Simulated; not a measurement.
# Cl_P (+1) in a 54-atom cell of GaP (F-43m), part 2 of 2

Wanted: the geometry of Cl_P at charge +1 in GaP (F-43m), and the states that it brings. We take a cell of 54 host atoms with 1 P taken out and 1 Cl put in.

Plane-wave PAW DFT, r2SCAN and HSE06; relaxation and single points of a defect supercell at fixed charge in a uniform background.

So far: Starting point; Relaxing the atoms, r2SCAN; Levels and charges at this geometry.

## (3) Levels and charges at this geometry (continued)

Level of this step: plane-wave PAW DFT, r2SCAN; single point of a supercell at fixed charge in a uniform background; PAW set soft_1.

From eigenstates.tsv, first k-point; energies on the run's zero. The participation number counts the atoms that a state is spread over, of 54; bands count from 0.

```csv
spin,band,energy (eV),occupation,participation,largest share on,share
down,237,5.915,1.00,39.3,P10,0.04
down,238,5.937,1.00,40.2,P52,0.04
down,239,6.112,1.00,42.5,P52,0.04
down,240,6.112,1.00,42.5,P52,0.04
down,241,6.660,1.00,38.8,P42,0.04
down,242,6.660,1.00,38.8,P4,0.04
down,243,8.450,0.00,18.2,Ga45,0.10
down,244,8.978,0.00,47.6,Ga51,0.03
down,245,9.034,0.00,52.2,Ga49,0.03
down,246,9.034,0.00,52.3,Ga33,0.04
down,247,9.038,0.00,37.7,Ga51,0.08
up,238,5.926,1.00,39.6,P52,0.05
up,239,6.102,1.00,42.5,P52,0.04
up,240,6.102,1.00,42.5,P52,0.04
up,241,6.650,1.00,38.6,P42,0.04
up,242,6.650,1.00,38.6,P4,0.04
up,243,8.236,1.00,16.4,Ga45,0.11
up,244,8.932,0.00,40.3,Ga51,0.08
up,245,8.988,0.00,47.6,Ga51,0.05
up,246,8.992,0.00,50.1,Ga49,0.04
up,247,8.992,0.00,50.1,Ga33,0.05
up,248,9.264,0.00,41.2,Ga51,0.07
```

The largest moments in the atoms' spheres: Ga49 0.03, Ga45 0.03, Ga33 0.03, Cl26 0.03, Ga51 0.03, Ga41 0.01 μB.

Isotropic hyperfine couplings from the contact spin densities (Fermi contact term with core polarisation, no dipolar part), the largest:

```csv
atom,isotope,distance from the centre (Å),contact spin density (e/Å³),A (MHz)
Ga49,69Ga,2.63,1.90,303.7
Ga45,69Ga,2.63,1.90,303.6
Ga33,69Ga,2.63,1.90,302.6
Cl26,35Cl,0.01,4.41,286.9
Ga51,69Ga,2.64,1.27,203.2
Ga41,69Ga,5.94,0.831,132.5
Ga3,69Ga,5.94,0.831,132.5
Ga17,69Ga,5.94,0.831,132.5
Ga53,69Ga,5.94,0.643,102.6
Ga39,69Ga,5.94,0.643,102.5
```

## (4) Levels and charges at this geometry, HSE06

Exact exchange opens the gap and lessens the self-interaction that spreads bound carriers; this run is a single point, since a relaxation would cost many times more. This run also reports how far each state near the gap is spread, and the spin density at the nuclei.

qp1_M1.hybm/input.yaml reads:

```yaml
crystal:
  checkpoint: "../qp1_M1.relax.run"
  host: checkpoint
total_charge: 1
basis:
  ecutwfc: 420
  xc_grid: 2
hamiltonian:
  xc: hse06
  pseudopotentials: { kind: paw, paw: { folder: soft_1 } }
kpoints:
  mp_grid: { grid: [2, 2, 2], shift: [0.5, 0.5, 0.5] }
magnetization:
  spin_polarized: true
  initial_magnetization: 1
  spin_locking: { lock_magnetization: hard }
scf:
  occupations: { method: fixed }
  max_iter: 60
output:
  forces: true
  charged_corrections:
    epsilon: 10.68
    static_epsilon: 12.72
    defect_position: [0.583333, 0.583333, 0.25]
  eigenvalues: true
  eigenstates: { localisation: true }
  efg: {}
checkpoint:
  write: "../qp1_M1.hybm.run"
  compress: false
  write_wavefunctions: false
  write_every: 100000
```

Launch:

```console
$ dft run input.yaml --threads 32 --pin off --max-ram 84787MiB --backend cuda --events-out ev --progress --plain --runs-dir out --max-vram 78GiB
```

Numbers of over 12 decimals in the logs are rounded to 6 here.

The program printed:

```text
[...]
davidson cushion auto → on  (no smearing: the cushion is to keep the highest requested band from converging to the state above it; pin scf.eigensolver.cushion to override)
[...]
Crystal: 54 atoms, lattice volume = 1093.658 Å³
Basis set: ecut = 420 eV, 21331 PW (Γ), exchange–correlation on 160×160×160 points (8 copies of the dense FFT grid, shifted against one another)
Bands: 298, of which v1, the nominal top of the filled ones, is band 244 counted from 1 (243 counted from 0)
Symmetry: 1 space group operations
[...]
k-points: 4 of 8 (time reversal used)
[...]
Starting moments: Σ|m| = 1 μB on 54 of 54 sites
[...]
iter 1 solved again at ethr=1.21e-2 eV; its pass at ethr=1.00e-1 eV (dr2=5.88e1 eV) is discarded
[...]
Magnetization: 1.0000 μB (244.0000 up, 243.0000 down)
Absolute magnetization: 1.0959 μB (∫|ρ↑−ρ↓|, with the PAW one-centre terms)
[...]
Per-site moments (μB) at R_I (Å): [(0.000952172, 0.971933), (-0.000298555, 0.972153), (0.00682063, 0.972089), [... 6 left out ...]
Free energy (F): -122926.560686 eV
Frozen-core exchange: fock
[...]
Internal energy: -122926.560686 eV  (E = F + TS)
E sigma→0 (E₀):  -122926.560686 eV
Fermi energy:    8.655471 (↑ 8.667465, ↓ 6.403688) eV
[...]
--- Forces (eV/Å), atoms counted from 1 ---
  atom   1  Ga    -0.00104159    -0.00110476    -0.00124278
  atom   2  P      0.00057807     0.00052985     0.00489758
  [... 4 atoms left out ...]
  [... 48 more lines of this table ...]
  max |Σ_I F_I| component: 4.70e-5 eV/Å
[...]
E_corr1          = +0.188986  (monopole, q²α_M/2εL)
[...]
--- Band table (eV; the first three rows and the last of 8) ---
[...]
```

Wall time 51 s (1 × NVIDIA GB200 with 32 threads of Arm Neoverse V2, shared host); peak memory 5.3 GiB.

Under HSE06 at a 2×2×2 shifted mesh the largest force component on this structure is 0.02 eV/Å.

The largest moments in the atoms' spheres: Ga49 0.03, Ga45 0.03, Ga33 0.03, Ga51 0.03, Cl26 0.02, Ga41 0.01 μB.

Contact couplings A = (2/3) μ0 ge μB gN μN ρs / (2S h), for each element's most abundant magnetic isotope:

```csv
atom,isotope,distance from the centre (Å),contact spin density (e/Å³),A (MHz)
Cl26,35Cl,0.01,4.87,316.5
Ga49,69Ga,2.63,1.50,238.6
Ga45,69Ga,2.63,1.50,238.6
Ga33,69Ga,2.63,1.49,237.7
Ga51,69Ga,2.64,0.994,158.5
```

From the caveats of place-levels on the HSE06 run of this state at a 2×2×2 shifted mesh, each cut to its opening words:

- charge +1 (1 μB): how wide its charge is, is not read beside other atoms or cores, and a band state would take no correction
- charge +1 (1 μB): flagged: stability check not made

## (5) Results

```yaml
charge: +1
total_moment: 1.00 μB, locked in the input
energy_gained_in_the_first_finished_relaxation_of_this_state_as_set_up: 2.28 eV, from the randomly displaced start
largest_displacement_from_the_ideal_sites_r2scan: 0.27 Å
neighbours_of_cl26_r2scan: Ga 2.63, Ga 2.63, Ga 2.63, Ga 2.64, P 3.87, P 3.87, P 3.87, P 3.87, P 3.87, P 3.87, P 3.87, P 3.87, P 3.87, P 3.87 Å
correction_by_place_levels_image_charge_and_alignment_hse06: 0.15 eV
move_of_cl26_off_its_site: 0.00 Å
states_at_the_filling_edge_r2scan_2x2x2_shifted_mesh: highest filled above lowest empty
largest_moment_in_an_atom_s_sphere_r2scan_2x2x2_shifted_mesh: 0.03 μB on Ga49, 2.6 Å from the centre; 3 others come within a tenth of that
states_at_the_filling_edge_hse06_2x2x2_shifted_mesh: highest filled above lowest empty
largest_moment_in_an_atom_s_sphere_hse06_2x2x2_shifted_mesh: 0.03 μB on Ga49, 2.6 Å from the centre; 2 others come within a tenth of that
```

In words: At charge +1 the cell relaxes by 2.28 eV from its start (a figure that depends in part on that start) in its first finished relaxation; after the last one (r2SCAN) atoms stand up to 0.27 Å from the ideal sites. place-levels (HSE06) holds charge +1 at 1 μB, and puts (+2/+1) at 1.61 eV and (+1/0) at 2.00 eV above the valence top, with a gap of 2.29 eV. The energy fell by 2.275 eV from the randomly displaced start; against the sites as typed, Ga51 ends farthest off, by 0.27 Å, once the mean shift is taken out. Under r2SCAN at a 2×2×2 shifted mesh, the highest filled level lies above the lowest empty one, over k-points or spin channels, which fixed occupations don't describe. Under HSE06 at a 2×2×2 shifted mesh, the highest filled level lies above the lowest empty one, over k-points or spin channels, which fixed occupations don't describe. What this leaves open (r2SCAN results): r2SCAN makes the gap too small and tends to spread out bound carriers.

[Logs are printed without paths, hosts, clocks, repeated set-up lines and the standing remarks that a program may print on its own settings, such as how far it seeks lower states.]

[Hosts, paths, dates, database ids (printed as entryN), source tags and the programs' standing remarks are cut or masked in the printed files.]

[A defect's name tells the site on which it was built; relaxed atoms can leave that site.]

[For some hosts the program warned that the k-mesh of the response run may be too coarse for force constants and the static dielectric constant; such warnings are not shown here.]
